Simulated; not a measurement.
**HgSe (F-43m): a volume series of phonon spectra**

Which modes of HgSe drive its thermal expansion?

Method: DFT PBEsol, scalar-relativistic, plane waves, PAW.

**What experiment says.**

For HgSe, zincblende (literature experimental value, 293 K), “Electronic, vibrational and thermodynamic properties of beta-HgS (metacinnabar), HgSe and HgTe” (2009, arxiv:0908.2634) quotes earlier work: lattice constant a (cubic lattice constant a0) 6.085 Å.

## (1) Set-up

The structure is cubic, space group F-43m (No. 216). Conventional cell: a = 6.078 Å, b = 6.078 Å, c = 6.078 Å, α = 90.00°, β = 90.00°, γ = 90.00°. Nearest to Hg lie 4 Se at 2.63 Å. Se has 4 Hg at 2.63 Å nearest. Farther neighbours and most contacts between anions are not listed.

## (2) Probe on a coarse mesh

Before spending time, one coarse run tells the gap and the pressure of the starting cell.

Input file input.yaml:

```yaml
crystal:
  lattice:
    - [0.0, 3.039, 3.039]
    - [3.039, 0.0, 3.039]
    - [3.039, 3.039, 0.0]
  atoms:
    - { symbol: Hg, position: [0.0, 0.0, 0.0] }
    - { symbol: Se, position: [0.25, 0.25, 0.25] }
kpoints:
  mp_grid: { grid: [6, 6, 6] }
hamiltonian:
  xc: pbesol
scf:
  occupations: { method: gaussian, width: 0.1 }
  lower_state_search: "off"
output:
  forces: true
  stress: true
  eigenvalues: true
```

Run with:

```bash
$ dft run input.yaml --threads 4 --pin off --max-ram 8192MiB --backend cpu --events-out ev --progress --plain --runs-dir out
```

Numbers of over 12 decimals in the logs are rounded to 6 here.

What it wrote:

```text
Engine: dft, aarch64-unknown-linux-gnu
Pseudopotentials: kind: paw
Pseudopotential: Hg, paw, valence charge 20, recommended cutoff 420 eV (normal), Hg.paw
Pseudopotential: Se, paw, valence charge 16, recommended cutoff 420 eV (normal), Se.paw
Functional definition: PBEsol
  exchange = pbesol_x
  correlation = pbesol_c
Crystal: 2 atoms, lattice volume = 56.133 Å³
Basis set: ecut = 420 eV, 1067 PW (Γ), exchange–correlation on 60×60×60 points (8 copies of the dense FFT grid, shifted against one another)
Bands: 22, of which v1, the nominal top of the filled ones, is band 18 counted from 1 (17 counted from 0)
Symmetry: 24 space group operations
Space group: F-43m (ITA 216), of the structure as read, at distance tolerance 3.8e-5 Å
k-points: 16 of 216 (time reversal used)
Non-local potential: Hg, projectors of the file, l = 0: 3, l = 1: 2, l = 2: 2, l = 3: 1
Non-local potential: Se, projectors of the file, l = 0: 2, l = 1: 2, l = 2: 3, l = 3: 1
PAW form: soft (Blöchl's): semilocal exchange-correlation on the pseudo side does not see the compensation charge
PAW frozen core: Hg, regenerated for the run's functional, and the local potential with it (the file was generated under x = pbe(κ = 0.804, μ = 0.219515), c = pbe(β = 0.066725))
PAW frozen core: Se, regenerated for the run's functional, and the local potential with it (the file was generated under x = pbe(κ = 0.804, μ = 0.219515), c = pbe(β = 0.066725))
PAW one-centre angular grid: Hg, 590 points (default); XC on 64 Gauss nodes
PAW one-centre angular grid: Se, 590 points (default); XC on 64 Gauss nodes
Initial density: superposition of atomic densities (neutral atoms: chi_scale 0, normalization atom), corrected by the library's trained network
Initial wavefunctions: pseudopotential atomic-orbital guess
Functional: x = pbesol(κ = 0.804, μ = 0.123457), c = pbesol(β = 0.046)
SCF iter   1: F=—  HF=-19092.616614 eV  |F-HF|=—  |Δ(HF+E_count)|=         —  Δρ=3.23e-3  dr2=9.18e-3  ethr=1.77e-3  ⟨swp⟩=5.5  Hψ=1496  notcnv=0
preconditioner: auto → none  [insulator: Δε(μ)=0.748 eV  Ē_g=11.232 eV  σ=0.100 eV  W_gap=0.67  n_scr=14 (ndim 8)  ℏωp=21.0 eV  f_vac=0.193  D(μ)=0.14/eV (n_scr^D=0)  ε∞_Penn≈4.5]
SCF iter   2: F=—  HF=-19092.614784 eV  |F-HF|=—  |Δ(HF+E_count)|=   1.83e-3  Δρ=1.00e-3  dr2=3.38e-4  ethr=2.55e-5  ⟨swp⟩=2.0  Hψ=655  notcnv=0
SCF iter   3: F=—  HF=-19092.614861 eV  |F-HF|=—  |Δ(HF+E_count)|=   7.71e-5  Δρ=4.91e-4  dr2=9.07e-5  ethr=9.39e-7  ⟨swp⟩=2.0  Hψ=577  notcnv=0
SCF iter   4: F=—  HF=-19092.614920 eV  |F-HF|=—  |Δ(HF+E_count)|=   5.91e-5  Δρ=1.69e-4  dr2=1.64e-5  ethr=2.52e-7  ⟨swp⟩=2.0  Hψ=496  notcnv=0
SCF iter   5: F=—  HF=-19092.614922 eV  |F-HF|=—  |Δ(HF+E_count)|=   1.72e-6  Δρ=2.85e-5  dr2=3.88e-7  ethr=4.55e-8  ⟨swp⟩=2.0  Hψ=481  notcnv=0
SCF iter   6: F=-19092.614922 eV  HF=-19092.614922 eV  |F-HF|=4.70e-8  |Δ(HF+E_count)|=   3.88e-7  Δρ=8.89e-6  dr2=2.06e-8  ethr=2.78e-10  ⟨swp⟩=5.4  Hψ=1569  notcnv=0
SCF 1 converged in 6 iterations: F = -19092.614922 eV  dr2 = 2.06e-8
  greatest PAW one-centre occupation: 1.000 electrons in one spin orbital (limit 2), on the Hg atom at site 0 (counted from 0), in its partial waves of l = 0
SCF converged after 6 iterations
Free energy (F): -19092.614922 eV
Harris-Foulkes:  -19092.614922 eV  (|F-HF|=4.70e-8)
Internal energy: -19092.614208 eV  (E = F + TS)
E sigma→0 (E₀):  -19092.614565 eV
Entropy (-TS):   -0.000715 eV (-0.357 meV/atom)
Fermi energy:    8.792261 eV
--- Per-component energies (eV) ---
  E_band       = -875.435893
  E_kinetic    = 721.934296
  E_local      = -5781.194024  (includes V_loc(G=0)·N_el)
  E_nonlocal   = -515.650351
  E_hartree    = 2641.933813
  E_xc         = -321.749985
  E_vxc        = -359.114680  (∫ρ·V_xc dr)
  E_paw        = -11668.459096  (= ΣΔE_a)
  E_vpaw       = -225.280699  (= ΣTr[D̂ρ^β])
  E_aug_tail   = 0.000306  (compensation charges beyond the density's cutoff)
  E_ewald      = -4170.766268
  E_core_change = 1.337102  (= ΣΔE_core)
  E_smearing   = -0.000715  (= −TS)
  E_closure    = -0.000000  (closes the sum)
  Σ components = -19092.614922   (vs F -19092.614922, Δ=0.00e0)
--- Forces (eV/Å), atoms counted from 1 ---
  atom   1  Hg     0.00000000     0.00000000     0.00000000
  atom   2  Se    -0.00000000    -0.00000000    -0.00000000
  max |Σ_I F_I| component: 3.70e-17 eV/Å
--- Stress (GPa, compression-positive) ---
        1.545303      -0.000000      -0.000000
       -0.000000       1.545303       0.000000
       -0.000000       0.000000       1.545303
  P = ⅓ Tr σ = 1.5453 GPa (15.453 kbar)
--- Band table (eV; the first three rows and the last of 16) ---
  k-point 0: bands = [... 14 lower, 2.3296, 7.7321, 8.7618, 8.7618, 8.7618, 14.1847, 14.1847, 14.1847]
  k-point 1: bands = [... 14 lower, 2.3268, 6.4146, 8.4911, 8.4911, 9.5324, 13.7651, 14.5399, 14.5399]
  k-point 2: bands = [... 14 lower, 2.3484, 4.5317, 8.0030, 8.0030, 9.8207, 14.6479, 14.9261, 14.9261]
  k-point 15: bands = [... 14 lower, 2.8905, 3.4713, 6.0801, 6.3340, 12.1169, 12.8683, 15.9150, 16.3464]
```

Elapsed: 1.5 s, on 4 threads of Arm Neoverse V1, shared host; peak memory 0.33 GiB.

Numbers from this step:

| Item | Value |
| --- | --- |
| pressure | 1.545 GPa |
| volume per atom | 28.07 Å³/atom |
| gap on the k-mesh | 0 eV |

The start is under 1.5 GPa at this level and looks like a metal on this mesh.

## (3) Relaxation

Phonons are second derivatives about a minimum, so cell and atoms are relaxed first, inside the symmetry of the start.

Changes to input.yaml since step 2:

```diff
@@ -9,3 +9,3 @@
 kpoints:
-  mp_grid: { grid: [6, 6, 6] }
+  mp_grid: { grid: [12, 12, 12] }
 hamiltonian:
@@ -19 +19,6 @@
   eigenvalues: true
+relax:
+  adjacent_minimum: "off"
+  f_tol: 0.005
+  max_steps: 80
+  cell: { stress_tol: 0.05 }
```

What it wrote:

```text
[...]
Crystal: 2 atoms, lattice volume = 56.133 Å³
Basis set: ecut = 420 eV, 1067 PW (Γ), exchange–correlation on 60×60×60 points (8 copies of the dense FFT grid, shifted against one another)
Bands: 22, of which v1, the nominal top of the filled ones, is band 18 counted from 1 (17 counted from 0)
Symmetry: 24 space group operations
[...]
k-points: 72 of 1728 (time reversal used)
[...]
SCF iter   1: F=—  HF=-19092.625446 eV  |F-HF|=—  |Δ(HF+E_count)|=         —  Δρ=3.43e-3  dr2=1.04e-2  ethr=1.77e-3  ⟨swp⟩=5.6  Hψ=6754  notcnv=0
[...]
SCF iter   6: F=-19092.623424 eV  HF=-19092.623424 eV  |F-HF|=4.76e-8  |Δ(HF+E_count)|=   4.45e-7  Δρ=9.03e-6  dr2=2.13e-8  ethr=2.78e-10  ⟨swp⟩=5.5  Hψ=6994  notcnv=0
SCF 1 converged in 6 iterations: F = -19092.623424 eV  dr2 = 2.13e-8
[...]
relax step   1: F+E_penalty+E_count = -19092.62342378 eV  Δ(F+E_penalty+E_count) = +0.000e0 eV  max|allowed force component| = 9.252e-17 eV/Å  Δτ_max = 0.0000 Å  P = +1.488 GPa  Ω = 56.133 Å³  (6 SCF iters, dr2 threshold 1.00e-7 eV, accepted)
Crystal: 2 atoms, lattice volume = 58.178 Å³
Basis set: ecut = 420 eV, 1139 PW (Γ), exchange–correlation on 60×60×60 points (8 copies of the dense FFT grid, shifted against one another)
[...]
iter 1 solved again at ethr=6.50e-7 eV; its pass at ethr=3.10e-3 eV (dr2=2.34e-4 eV) is discarded
[...]
SCF iter   5: F=-19092.629328 eV  HF=-19092.629328 eV  |F-HF|=1.43e-8  |Δ(HF+E_count)|=   6.54e-8  Δρ=7.53e-6  dr2=2.15e-8  ethr=5.56e-10  ⟨swp⟩=5.2  Hψ=6931  notcnv=0
SCF 2 converged in 5 iterations: F = -19092.629328 eV  dr2 = 2.15e-8
relax step   2: F+E_penalty+E_count = -19092.62932849 eV  Δ(F+E_penalty+E_count) = -5.905e-3 eV  max|allowed force component| = 1.793e-17 eV/Å  Δτ_max = 0.0000 Å  P = -0.441 GPa  Ω = 58.178 Å³  energy of the carried Pulay correction = -3.401e-4 eV  (5 SCF iters, dr2 threshold 2.00e-7 eV, accepted)
Crystal: 2 atoms, lattice volume = 57.698 Å³
[...]
SCF iter   4: F=-19092.630109 eV  HF=-19092.630109 eV  |F-HF|=1.03e-8  |Δ(HF+E_count)|=   6.97e-8  Δρ=4.99e-6  dr2=1.49e-8  ethr=5.56e-10  ⟨swp⟩=5.1  Hψ=6938  notcnv=0
SCF 3 converged in 4 iterations: F = -19092.630109 eV  dr2 = 1.49e-8
relax step   3: F+E_penalty+E_count = -19092.63010920 eV  Δ(F+E_penalty+E_count) = -7.807e-4 eV  max|allowed force component| = 1.243e-17 eV/Å  Δτ_max = 0.0000 Å  P = -0.024 GPa  Ω = 57.698 Å³  energy of the carried Pulay correction = -2.613e-4 eV  (4 SCF iters, dr2 threshold 2.00e-7 eV, accepted)
[...]
SCF iter   8: F=-19092.630355 eV  HF=-19092.630355 eV  |F-HF|=7.28e-12  |Δ(HF+E_count)|=  5.82e-11  Δρ=5.06e-8  dr2=3.43e-12  ethr=1.00e-12  ⟨swp⟩=5.6  Hψ=6391  notcnv=0
SCF 4 converged in 8 iterations: F = -19092.630355 eV  dr2 = 3.43e-12
relax step   4: F+E_penalty+E_count = -19092.63035454 eV  Δ(F+E_penalty+E_count) = -2.453e-4 eV  max|allowed force component| = 1.735e-17 eV/Å  Δτ_max = 0.0000 Å  P = -0.027 GPa  Ω = 57.698 Å³  stress off target by 2.73e-2 GPa  SCF on the basis re-selected at this cell (its energy is not comparable with the rows above)  (8 SCF iters)
basis re-selected at this cell: Δ(F+E_penalty+E_count) = -2.453e-4 eV, ΔP = -0.003 GPa vs the last step (what re-selecting the basis moved, of the pressure what is left beyond the Pulay correction that the steps carried, after the strain that the cell walked since its last selection, with what the two solves' SCF thresholds leave and, on support functions, any second-order correction that the steps lacked; it is no m [...]
SCF converged after 8 iterations
Free energy (F): -19092.630355 eV
[...]
Internal energy: -19092.630193 eV  (E = F + TS)
E sigma→0 (E₀):  -19092.630274 eV
Entropy (-TS):   -0.000161 eV (-0.081 meV/atom)
Fermi energy:    8.370652 eV
[...]
--- Stress (GPa, compression-positive) ---
       -0.027321      -0.000000      -0.000000
       -0.000000      -0.027321       0.000000
       -0.000000       0.000000      -0.027321
  P = ⅓ Tr σ = -0.0273 GPa (-0.273 kbar)
--- Band table (eV; the first three rows and the last of 72) ---
  k-point 0: bands = [... 14 lower, 1.9935, 7.2441, 8.3022, 8.3022, 8.3022, 13.7636, 13.7636, 13.7636]
  k-point 1: bands = [... 14 lower, 1.9922, 6.7986, 8.2315, 8.2315, 8.6273, 13.5348, 13.8633, 13.8633]
  k-point 2: bands = [... 14 lower, 1.9910, 5.9807, 8.0465, 8.0465, 9.0576, 13.3288, 14.1052, 14.1052]
  k-point 71: bands = [... 14 lower, 2.5689, 3.1168, 5.6614, 5.9563, 11.8184, 13.3501, 14.2732, 15.6496]
--- Relaxed structure (3 steps of the walk, 3 accepted, 1 SCFs on fresh bases) ---
  F+E_penalty+E_count = -19092.63035454 eV   max|allowed force component| = 1.735e-17 eV/Å   (the final SCF, on the basis selected at the relaxed cell)
  cell:  # Å, volume = 57.6981 Å³
    - [0, 3.066977, 3.066977]
    - [3.066977, 0, 3.066977]
    - [3.066977, 3.066977, 0]
  atoms:
    - { symbol: Hg, position: [0, 0, 0] }
    - { symbol: Se, position: [0.25, 0.25, 0.25] }
```

Run time: 9.4 s. Hardware: 4 threads; peak memory 0.45 GiB.

The steps of the relaxation:

| step | energy less that of the first step (eV) | largest force component (eV/Å) | pressure (GPa) | volume (Å³) |
| --- | --- | --- | --- | --- |
| 1 | 0.0000 | 0.0000 | 1.49 | 56.13 |
| 2 | -0.0059 | 0.0000 | -0.44 | 58.18 |
| 3 | -0.0067 | 0.0000 | -0.02 | 57.70 |
| 4* | -0.0069 | 0.0000 | -0.03 | 57.70 |

Relaxation steps marked * repeat the geometry before them on a plane-wave basis chosen anew for their cell, so energy and pressure can jump there.

Forces are held to the 24 operations that the run works with; a distortion that breaks them can't arise in this run.

| conventional cell, symmetrised | before | after | change |
| --- | --- | --- | --- |
| a (Å) | 6.078 | 6.134 | +0.9 % |
| b (Å) | 6.078 | 6.134 | +0.9 % |
| c (Å) | 6.078 | 6.134 | +0.9 % |
| volume (Å³/atom) | 28.07 | 28.85 | +2.8 % |

Final coordinates:

```xyz
2
Lattice="0.0000 3.0670 3.0670 3.0670 0.0000 3.0670 3.0670 3.0670 0.0000" Properties=species:S:1:pos:R:3 pbc="T T T"
Hg    0.0000    0.0000    0.0000
Se    1.5335    1.5335    1.5335
```

This step gave:

* pressure: -0.02732 GPa
* volume per atom: 28.85 Å³/atom

The relaxation ends with a pressure of -0.03 GPa.

## (4) Relaxing to small residual forces and stress

The relaxation is repeated with tighter thresholds on force and stress, since phonons are sensitive to what is left; a change of mesh or smearing in the input moves the cell too.

input.yaml, the sections that differ from step 3:

```yaml
crystal:
  lattice:
    - [0.0, 3.0669769207, 3.0669769207]
    - [3.0669769207, 0.0, 3.0669769207]
    - [3.0669769207, 3.0669769207, 0.0]
  atoms:
    - { symbol: Hg, position: [0.0, 0.0, 0.0] }
    - { symbol: Se, position: [0.25, 0.25, 0.25] }
scf:
  occupations: { method: methfessel_paxton, width: 0.2 }
  lower_state_search: "off"
relax:
  adjacent_minimum: "off"
  f_tol: 0.001
  max_steps: 60
  cell: { stress_tol: 0.01 }
# kpoints, hamiltonian, output: as in step 3
```

What it wrote:

```text
[...]
Crystal: 2 atoms, lattice volume = 57.698 Å³
Basis set: ecut = 420 eV, 1139 PW (Γ), exchange–correlation on 60×60×60 points (8 copies of the dense FFT grid, shifted against one another)
Bands: 22, of which v1, the nominal top of the filled ones, is band 18 counted from 1 (17 counted from 0)
Symmetry: 24 space group operations
[...]
k-points: 72 of 1728 (time reversal used)
[...]
k-point 71: bands = [... 14 lower, 2.5770, 3.1231, 5.6679, 5.9636, 11.8298, 13.3593, 14.2833, 15.6587]
--- Relaxed structure (3 steps of the walk, 3 accepted, 1 SCFs on fresh bases) ---
[...]
cell:  # Å, volume = 57.6640 Å³
    - [0, 3.066373, 3.066373]
    - [3.066373, 0, 3.066373]
    - [3.066373, 3.066373, 0]
  atoms:
    - { symbol: Hg, position: [0, 0, 0] }
    - { symbol: Se, position: [0.250000, 0.250000, 0.250000] }
[key lines of the parts left out:]
SCF converged after 5 iterations
Free energy (F): -19092.629985 eV
Fermi energy:    8.360172 eV
P = ⅓ Tr σ = 0.0000 GPa (0.000 kbar)
```

Run time: 9 s. Hardware: 4 threads; peak memory 0.45 GiB.

Little changed from the start: no atom moved by 0.005 Å and no cell edge by 0.1 %.

This step gave:

| Item | Value |
| --- | --- |
| pressure | 4.81e-5 GPa |
| volume per atom | 28.83 Å³/atom |

The residual pressure is 4.8e-5 GPa, small enough for phonons.

(Part 1 of 4 ends here.)

[Logs are printed without paths, hosts, clocks, repeated set-up lines and the standing remarks that a program may print on its own settings, such as how far it seeks lower states.]

[Hosts, paths, dates, database ids (printed as entryN), source tags and the programs' standing remarks are cut or masked in the printed files.]

[A step with changed settings may run another functional than the one named; its input shows which.]

[Of the runs on displaced cells, only some may be shown.]
